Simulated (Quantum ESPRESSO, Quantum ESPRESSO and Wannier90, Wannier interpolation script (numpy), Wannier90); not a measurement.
# Ir: Hall response at cheaper and tighter settings

Aim: repeat the whole chain for Ir with tighter settings, and see what each step buys.

Calculated with Quantum ESPRESSO and Wannier90; PBE, plane waves, spinors with spin–orbit coupling; Wannier interpolation.

The database entry behind the starting cell differs from later determinations by our own check (0.1 to 0.3 % short, probably kX units), so it need not match the best structure at ambient conditions.

## (1) The structure

The structure is cubic, space group Fm-3m (No. 225). Conventional cell: a = 3.831 Å, b = 3.831 Å, c = 3.831 Å, α = 90.00°, β = 90.00°, γ = 90.00°. Nearest to Ir lie 12 Ir at 2.71 Å.

The cell is taken from the Crystallography Open Database. 

## (2) SCF on spinors, Quantum ESPRESSO

A spin Hall current needs spin–orbit coupling here, so the states are spinors from the start. The run fixes the density and the energy scale for the windows of the Wannier step.

scf.in reads:

```
&control
  calculation = 'scf', prefix = 'w', outdir = './tmp', pseudo_dir = './pseudo'
/
&system
  ibrav = 0, nat = 1, ntyp = 1
  ecutwfc = 51
  occupations = 'smearing', smearing = 'fd', degauss = 0.003675
  nbnd = 29
  noncolin = .true., lspinorb = .true.
/
&electrons
  conv_thr = 1e-09, mixing_beta = 0.4, mixing_mode = 'plain', electron_maxstep = 100
/
CELL_PARAMETERS angstrom
 0.00000000 1.91560000 1.91560000
 1.91560000 0.00000000 1.91560000
 1.91560000 1.91560000 0.00000000
ATOMIC_SPECIES
 Ir 1.0 Ir.upf
ATOMIC_POSITIONS crystal
 Ir 0.00000000 0.00000000 0.00000000
K_POINTS automatic
 8 8 8 0 0 0
```

The run is started by

```
OMP_NUM_THREADS=1 mpirun -n 4 pw.x -nk 4 -in scf.in > scf.out
```

What it wrote:

```text
[excerpt: banner, timings and solver notes left out]
Program PWSCF v.7.5 starts
     bravais-lattice index     =            0
     lattice parameter (alat)  =       5.1194  a.u.
     unit-cell volume          =      94.8727 (a.u.)^3
     number of atoms/cell      =            1
     number of atomic types    =            1
     number of electrons       =        17.00
     number of Kohn-Sham states=           29
[...]
Called by electrons:
     Called by c_bands:
     Called by *egterg:
     Called by h_psi:
                                        0.00s GPU  (     274 calls)
     General routines
     Parallel routines
=------------------------------------------------------------------------------=
   JOB DONE.
=------------------------------------------------------------------------------=
=------------------------------------------------------------------------------=
   JOB DONE.
=------------------------------------------------------------------------------=
[key lines of the parts left out:]
!    total energy              =    -230.70502707 Ry
the Fermi energy is    26.1871 ev
convergence has been achieved in   7 iterations
```

The job ended after 5 s (4 MPI ranks of Arm Neoverse V1, shared host).

This step gave:

| Property | Result |
| --- | --- |
| Fermi energy | 26.19 eV |

The run, held to time reversal, converged; its Fermi energy lies at 26.19 eV on this program's zero.

## (3) States on the Wannier mesh

This interface needs every point of a uniform mesh, without symmetry, and many empty states for the outer window.

nscf.in reads:

```
&control
  calculation = 'nscf', prefix = 'w', outdir = './tmp', pseudo_dir = './pseudo', verbosity = 'low'
/
&system
  ibrav = 0, nat = 1, ntyp = 1
  ecutwfc = 51
  occupations = 'smearing', smearing = 'fd', degauss = 0.003675
  nbnd = 46
  noncolin = .true., lspinorb = .true.
  nosym = .true., noinv = .true.
/
&electrons
  conv_thr = 1e-09, mixing_beta = 0.4, mixing_mode = 'plain', electron_maxstep = 100, diago_full_acc = .true.
/
CELL_PARAMETERS angstrom
 0.00000000 1.91560000 1.91560000
 1.91560000 0.00000000 1.91560000
 1.91560000 1.91560000 0.00000000
ATOMIC_SPECIES
 Ir 1.0 Ir.upf
ATOMIC_POSITIONS crystal
 Ir 0.00000000 0.00000000 0.00000000
K_POINTS crystal
125
 0.0000000000 0.0000000000 0.0000000000 0.00800000
 0.0000000000 0.0000000000 0.2000000000 0.00800000
 0.0000000000 0.0000000000 0.4000000000 0.00800000
 ... (the rest of the uniform mesh)
```

The run is started by

```
OMP_NUM_THREADS=1 mpirun -n 4 pw.x -nk 4 -in nscf.in > nscf.out
```

What it wrote:

```text
[excerpt: banner, timings and solver notes left out]
[banner, memory and clock lines left out]
     bravais-lattice index     =            0
     lattice parameter (alat)  =       5.1194  a.u.
     unit-cell volume          =      94.8727 (a.u.)^3
     number of atoms/cell      =            1
     number of atomic types    =            1
     number of electrons       =        17.00
     number of Kohn-Sham states=           46
     kinetic-energy cutoff     =      51.0000  Ry
     charge density cutoff     =     204.0000  Ry
[...]
Dense  grid:     4645 G-vectors     FFT dimensions: (  24,  24,  24)
     The potential is recalculated from file :
     ./tmp/w.save/charge-density
     Starting wfcs are   20 randomized atomic wfcs +   26 random wfcs
     Band Structure Calculation
     End of band structure calculation
     Number of k-points >= 100: set verbosity='high' to print the bands.
     the Fermi energy is    26.5266 ev
     (compare with:    26.1871 eV, computed in scf)
     XML data file, pseudopotentials, collected wavefunctions
                                        0.00s GPU  (    1342 calls)
                                        0.00s GPU  (    1342 calls)
```

The job ended after 36 s (4 MPI ranks; 2.4 min of CPU time).

## (4) Overlaps, projections and spin matrices

Overlaps between neighbouring points give spreads and the position operator; the spin matrices serve the spin current.

pw2wan.in reads:

```
&inputpp
  outdir = './tmp', prefix = 'w', seedname = 'w'
  write_mmn = .true., write_amn = .true., write_spn = .true., spn_formatted = .true.
/
```

The run is started by

```
OMP_NUM_THREADS=1 mpirun -n 4 pw2wannier90.x -in pw2wan.in > pw2wannier90.out
```

What it wrote:

```text
[excerpt: banner, timings and solver notes left out]
[banner, memory and clock lines left out]
     Reading nscf_save data
     ./tmp/w.save/
     IMPORTANT: XC functional enforced from input :
     Exchange-correlation= PBE
                           (   1   4   3   4   0   0   0)
     Any further DFT definition will be discarded
     Please, verify this is what you really want
     Reading collected, re-writing distributed wavefunctions
      Spin CASE ( non-collinear )
  Wannier mode is: standalone
  -----------------
  *** Reading nnkp
  -----------------
[...]
0.000000    0.000000    0.000000  1  1  1    1.000000
[... cut ...]
  *** Compute  A projections
  Number of local k points =      125
  AMN calculated
  ---------------
  *** Compute  M
  ---------------
  Number of local k points =      125
  MMN calculated
  ------------------
  *** Compute  Spin
  ------------------
  Number of local k points =      125
  SPIN calculated
  *** Orbital terms are not computed
  *** SHC terms are not computed
  ----------------
  *** Write bands
  ----------------
  *** Plot info is not printed
  *** Parity info is not printed
  ------------
  *** Stop pp
  ------------
     Internal routines:
     Internal routines:
```

Run time: 8.3 s. Hardware: 4 MPI ranks; 33 s of CPU time.

## (5) Wannier90

The subspace is chosen for smoothness across the zone with the frozen states kept; with no localisation steps the functions are the projections of the trial orbitals on that subspace.

w.win reads:

```
num_wann = 18
num_bands = 38
exclude_bands = 1-8
dis_win_max = 69.41
dis_froz_max = 28.19
dis_num_iter = 40
dis_conv_tol = 1e-7
dis_mix_ratio = 0.8
num_iter = 0
conv_tol = 1e-6
conv_window = 4
num_print_cycles = 50
guiding_centres = true
spinors = true
spn_formatted = true
write_u_matrices = true
begin projections
f=0.000000,0.000000,0.000000:s;p;d
end projections
begin unit_cell_cart
ang
 0.00000000 1.91560000 1.91560000
 1.91560000 0.00000000 1.91560000
 1.91560000 1.91560000 0.00000000
end unit_cell_cart
begin atoms_frac
Ir 0.00000000 0.00000000 0.00000000
end atoms_frac
mp_grid = 5 5 5
begin kpoints
 0.0000000000 0.0000000000 0.0000000000
 0.0000000000 0.0000000000 0.2000000000
 0.0000000000 0.0000000000 0.4000000000
 ... (the rest of the uniform mesh)
end kpoints
```

The run is started by

```
OMP_NUM_THREADS=1 mpirun -n 4 wannier90.x w > wannier90.out
```

What it wrote:

```text
[excerpt: banners, tables of k-points and intermediate centres left out]
                                    SYSTEM
                                    ------
                              Lattice Vectors (Ang)
                    a_1     0.000000   1.915600   1.915600
                    a_2     1.915600   0.000000   1.915600
                    a_3     1.915600   1.915600   0.000000
                   Unit Cell Volume:      14.05868  (Ang^3)
                        Reciprocal-Space Vectors (Ang^-1)
                    b_1    -1.640005   1.640005   1.640005
[...]
 All done: wannier90 exiting
```

This step gave:

```
gauge-invariant spread : 14.10 Å²
diagonal spread        : 0.003444 Å²
off-diagonal spread    : 10.01 Å²
total spread           : 24.12 Å²
```

Interpolated by postw90 (geninterp) along a path through the zone, the model misses the run's bands near the Fermi energy by 34 meV r.m.s. (205 meV at most).

## (6) Interpolation on dense meshes

The spin Berry curvature peaks sharply where spin–orbit coupling splits states near the Fermi energy, so the sum is repeated on finer meshes, and a temperature smooths the occupation step.

A script takes Wannier90's subspace and gauge as they are, with no iterations of its own, and reads the exact spin matrices. Pairs of states closer than 0.02 eV are damped in the spin and orbital sums (the key broadening serves the optics alone). Meshes are rounded to multiples of the Wannier mesh, and the results are averaged over the point group, which imposes its zeros and equalities. The key l_leaves_out drops the listed p shells from the orbital operator. 

berry.in reads:

```
seed = w
model = wannier90
reduce_mesh = true
fermi_energy = 26.18715
temperature = 100
threads = 4
electrons = 9
meshes = 45 45 45  95 95 95  140 140 140
outer_window = 14.76 69.41
frozen_window = 14.76 28.19
l_leaves_out = 2  # p shells of the metals
broadening = 0.2
```

The run is started by

```
python berry.py berry.in
```

What it wrote:

```text
Wannier interpolation of Berry-phase quantities

 bands 38, functions 18, k-points 125 (5 5 5), neighbours 8
 states in the outer window: 32 to 36; frozen: 10 to 12
 subspace: Omega_I = 14.1040 A^2 [...]; least singular value of the projections 8.98e-02; [...]; share on the trial orbitals 0.9906
 total spread 24.1204 A^2
   n      centre (A)                     spread (A^2)
   1    0.0000    0.0000    0.0000     1.8149
   2    0.0000    0.0000    0.0000     1.8149
   3    0.0000    0.0000    0.0000     2.0098
   4    0.0000    0.0000    0.0000     2.0098
   5    0.0000    0.0000    0.0000     2.0100
   6    0.0000    0.0000    0.0000     2.0100
[...]
sums are averaged over 96 operations of the point group (48 with time reversal)
 Fermi level of the model for 9 electrons at 100 K: 26.1732 eV (-14 meV from the typed one)
 model ready after 3 s

 anomalous Hall conductivity at the Fermi level (S/cm)
   mesh            T = 0: yz          zx          xy    |  T: yz          zx          xy       seconds   points summed
   45   45   45          0.0         0.0         0.0  |         0.0         0.0         0.0      12.6     91125
   95   95   95          0.0         0.0         0.0  |         0.0         0.0         0.0       4.1     27500
  140  140  140          0.0         0.0         0.0  |         0.0         0.0         0.0      11.2     78000
 mesh 45 45 45: spin Hall z:xy x:yz y:zx     227.6     227.6     227.6; orbital    3657.0    3657.0    3657.0; Nernst   0.000   0.000   0.000
 mesh 95 95 95: spin Hall z:xy x:yz y:zx     221.9     221.9     221.9; orbital    3657.1    3657.1    3657.1; Nernst   0.000   0.000   0.000
 mesh 140 140 140: spin Hall z:xy x:yz y:zx     233.9     233.9     233.9; orbital    3654.7    3654.7    3654.7; Nernst   0.000   0.000   0.000
 largest part removed by the averaging on the shifted mesh 45 45 45 (noise of model and mesh): ahc 0, shc 13, ohc 12

 at the Fermi level, T = 100 K: states below 9.002, density of states 0.927 /eV a cell
[...]
plasma energies xx yy zz (eV):   10.559   10.559   10.559
[...]
spin Hall conductivity ((hbar/e) S/cm); rows current, columns field
   x         0.0        0.0        0.0
             0.0        0.0      233.9
             0.0     -233.9        0.0
   y         0.0        0.0     -233.9
             0.0        0.0        0.0
           233.9        0.0        0.0
   z         0.0      233.9        0.0
          -233.9        0.0        0.0
             0.0        0.0        0.0
 orbital (atom-centred) Hall conductivity ((hbar/e) S/cm); rows current, columns field
   x         0.0        0.0        0.0
             0.0        0.0     3654.7
             0.0    -3654.7        0.0
   y         0.0        0.0    -3654.7
             0.0        0.0        0.0
          3654.7        0.0        0.0
   z         0.0     3654.7        0.0
         -3654.7        0.0        0.0
             0.0        0.0        0.0
[...]
done after 31 s
```

Elapsed: 31 s, on 4 threads; peak memory 0.19 GiB; 2 min of CPU time.

The model follows the run's bands within 1.5 eV of the Fermi energy to 34 meV r.m.s. and 205 meV at worst, inside the 50 and 400 meV that were set as limits.

On the meshes from coarse to fine the spin Hall component z:xy at 100 K reads 228, 222 and 234 (hbar/e) S/cm. The last step changes it by about 5 %.

T = 100 K, mesh [140, 140, 140]. The spin Hall conductivity, z:xy = x:yz = y:zx by shift of the Fermi energy, zero at the neutral filling:

| shift of the Fermi energy (eV) | spin Hall conductivity, z:xy = x:yz = y:zx ((hbar/e) S/cm) |
| --- | --- |
| -1.50 | -520 |
| -1.40 | -596 |
| -1.30 | -656 |
| -1.20 | -717 |
| -1.10 | -756 |
| -1.00 | -507 |
| -0.90 | -421 |
| -0.80 | -355 |
| -0.65 | -265 |
| -0.55 | -205 |
| -0.45 | -141 |
| -0.35 | -72.9 |
| -0.25 | 3.1 |
| -0.15 | 84.3 |
| -0.05 | 179 |
| 0.00 | 234 |
| 0.05 | 289 |
| 0.15 | 411 |
| 0.25 | 566 |
| 0.35 | 711 |
| 0.45 | 856 |
| 0.55 | 1011 |
| 0.65 | 1195 |
| 0.80 | 1669 |
| 0.90 | 1958 |
| 1.00 | 2043 |
| 1.10 | 2020 |
| 1.20 | 1934 |
| 1.30 | 1805 |
| 1.40 | 1665 |
| 1.50 | 1542 |

## (7) SCF on spinors, Quantum ESPRESSO

The chain is run anew with the cutoff, the self-consistent mesh, the Wannier mesh and the top of the frozen window raised together, so their effects aren't told apart.

Edit scf.in of step 2 so:

```diff
@@ -5,3 +5,3 @@
   ibrav = 0, nat = 1, ntyp = 1
-  ecutwfc = 51
+  ecutwfc = 58
   occupations = 'smearing', smearing = 'fd', degauss = 0.003675
@@ -22,2 +22,2 @@
 K_POINTS automatic
- 8 8 8 0 0 0
+ 9 9 9 0 0 0
```

The run is started by

```
OMP_NUM_THREADS=1 mpirun -n 4 pw.x -nk 4 -in scf.in > scf.out
```

What it wrote:

```text
[excerpt: banner, timings and solver notes left out]
[banner, memory and clock lines left out]
     bravais-lattice index     =            0
     lattice parameter (alat)  =       5.1194  a.u.
     unit-cell volume          =      94.8727 (a.u.)^3
     number of atoms/cell      =            1
     number of atomic types    =            1
     number of electrons       =        17.00
     number of Kohn-Sham states=           29
[...]
The total energy is F=E-TS. E is the sum of the following terms:
     one-electron contribution =     -32.81214012 Ry
     hartree contribution      =      28.99236144 Ry
     xc contribution           =     -43.87993797 Ry
     ewald contribution        =    -183.01657649 Ry
     convergence has been achieved in   7 iterations
     XML data file, charge density, pseudopotentials, collected wavefunctions
                                        0.00s GPU  (     298 calls)
                                        0.00s GPU  (     298 calls)
[key lines of the parts left out:]
!    total energy              =    -230.71653720 Ry
the Fermi energy is    26.1486 ev
```

The job ended after 5.8 s (4 MPI ranks; 23 s of CPU time).

Numbers from this step:

* Fermi energy: 26.15 eV

The run, held to time reversal, converged; its Fermi energy lies at 26.15 eV on this program's zero.

Against the run before, the free energy moves by -157 meV an atom.

## (8) Wannier90

Wannier90 is run for this member, with no localisation steps.

Edit w.win of step 5 so:

```diff
@@ -4,3 +4,3 @@
 dis_win_max = 69.41
-dis_froz_max = 28.19
+dis_froz_max = 29.15
 dis_num_iter = 40
@@ -28,7 +28,7 @@
 end atoms_frac
-mp_grid = 5 5 5
+mp_grid = 6 6 6
 begin kpoints
  0.0000000000 0.0000000000 0.0000000000
- 0.0000000000 0.0000000000 0.2000000000
- 0.0000000000 0.0000000000 0.4000000000
+ 0.0000000000 0.0000000000 0.1666666667
+ 0.0000000000 0.0000000000 0.3333333333
  ... (the rest of the uniform mesh)
```

The run is started by

```
OMP_NUM_THREADS=1 mpirun -n 4 wannier90.x w > wannier90.out
```

What it wrote:

```text
[excerpt: banners, tables of k-points and intermediate centres left out]
                                    SYSTEM
                                    ------
                              Lattice Vectors (Ang)
                    a_1     0.000000   1.915600   1.915600
                    a_2     1.915600   0.000000   1.915600
                    a_3     1.915600   1.915600   0.000000
                   Unit Cell Volume:      14.05868  (Ang^3)
                        Reciprocal-Space Vectors (Ang^-1)
                    b_1    -1.640005   1.640005   1.640005
[...]
 All done: wannier90 exiting
```

Wannier90's subspace iteration was stopped at its cap, which is common practice; the check of the interpolation is the first test of the model.

Numbers from this step:

| Item | Value |
| --- | --- |
| gauge-invariant spread | 14.66 Å² |
| diagonal spread | 0.003068 Å² |
| off-diagonal spread | 10.55 Å² |
| total spread | 25.21 Å² |

Interpolated by postw90 (geninterp) along a path through the zone, the model misses the run's bands near the Fermi energy by 13 meV r.m.s. (96 meV at most).

(Part 1 of 2 ends here.)

[Logs and program files are shortened in this print: banners, set-up blocks, solver, clock and traceback lines can be left out without a mark of their own.]

[Logs are printed without paths, hosts, clocks, repeated set-up lines and the standing remarks that a program may print on its own settings, such as how far it seeks lower states.]

[Hosts, paths, dates, database ids (printed as entryN), source tags and the programs' standing remarks are cut or masked in the printed files.]

[Where a cell is said to come from a database of computed structures, the database is the Materials Project.]

[Lattice constants of own cells that a recipe calls measured were typed without a cited source.]
